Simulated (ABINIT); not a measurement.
SiO2 (Quartz), treated twice.

The structure is trigonal, space group P3_121 (No. 152). Conventional cell: a = 4.916 Å, b = 4.916 Å, c = 5.409 Å, α = 90.00°, β = 90.00°, γ = 120.00°. Nearest to Si lie 4 O at 1.61 Å. Nearest to O lie 2 Si at 1.61 Å. Farther neighbours and most contacts between anions are not listed.

```cif
data_structure
_symmetry_space_group_name_H-M 'P 1'
_symmetry_Int_Tables_number 1
_cell_length_a 4.9158
_cell_length_b 4.9158
_cell_length_c 5.4091
_cell_angle_alpha 90.000
_cell_angle_beta 90.000
_cell_angle_gamma 120.000
_cell_volume 113.20
loop_
_atom_site_label
_atom_site_type_symbol
_atom_site_fract_x
_atom_site_fract_y
_atom_site_fract_z
_atom_site_occupancy
Si1 Si 0.53030 0.00000 0.33333 1
Si2 Si 0.00000 0.53030 0.66667 1
Si3 Si 0.46970 0.46970 0.00000 1
O4 O 0.14620 0.41420 0.88100 1
O5 O 0.58580 0.73200 0.21433 1
O6 O 0.26800 0.85380 0.54767 1
O7 O 0.41420 0.14620 0.11900 1
O8 O 0.73200 0.58580 0.78567 1
O9 O 0.85380 0.26800 0.45233 1
```

The cell and positions come from the Crystallography Open Database and are kept as given unless a step says otherwise.

The first (ABINIT, G0W0 on PBE, norm-conserving files, 3×3×2 mesh, 216 bands, screening to 155.1 eV, Godby-Needs plasmon pole) moved the gap on the mesh from 6.04 eV to 8.62 eV.

What gap does the second give (ABINIT, evGW on PBE, norm-conserving files, 3×3×2 mesh, 216 bands, screening to 155.1 eV, Godby-Needs plasmon pole, carried to self-consistency)?

9.62 eV, that is +1.00 eV from the first. Updating W too weakens the screening and widens the gap further.

The 3×3×2 mesh is coarse for this cell, which bears on the long-range parts of exchange and screening.

In the updated screening the q = 0 part is built from Kohn-Sham bands under a rigid shift, the other q from the quasiparticle levels.

Wall times in the study that this comes from, which may hold more runs than are used here (ABINIT, PBE, SiO2, 9 atoms, cutoff 36 Ha), all on 4 MPI ranks of Arm Neoverse V2, shared host:

| run | k-mesh | bands | screening cutoff | frequencies | runs | wall time |
| --- | --- | --- | --- | --- | --- | --- |
| SCF | 6×6×4 | – | – | – | 1 | 72 s |
| states at fixed density | 3×3×2 | 236 | – | – | 1 | 2.5 min |
| screening | 3×3×2 | 216 | 5.7 Ha | plasmon pole | 1 | 2.4 min |
| G0W0 self-energy | 3×3×2 | 216 | 5.7 Ha | plasmon pole | 1 | 56 s |
| screening, one cycle | 3×3×2 | 216 | 5.7 Ha | plasmon pole | 6 | 61 to 82 s each |
| evGW self-energy, one cycle | 3×3×2 | 216 | 5.7 Ha | plasmon pole | 3 | 12 min each |

Each time is that of one step. Some steps read the files of earlier runs, which need not all be listed here.

[Paths, hosts, dates, memory and timing lines, banners, echoed tables and standing remarks are left out of the program output.]

[Logs are printed without paths, hosts, clocks, repeated set-up lines and the standing remarks that a program may print on its own settings, such as how far it seeks lower states.]

[Runs of the session that timed out or met a known fault of the program may be left out.]

[Hosts, paths, dates, database ids (printed as entryN), source tags and the programs' standing remarks are cut or masked in the printed files.]

[G0W0 gaps are taken among the corrected bands and points alone; a level outside them can change the order at an edge.]

[Where the unnamed code stands beside ABINIT at settings called matched, ABINIT's density can come from a denser mesh and the files from another edition; pairs whose starting gaps differed by over 0.03 eV were left out, so agreement reads better than it is.]
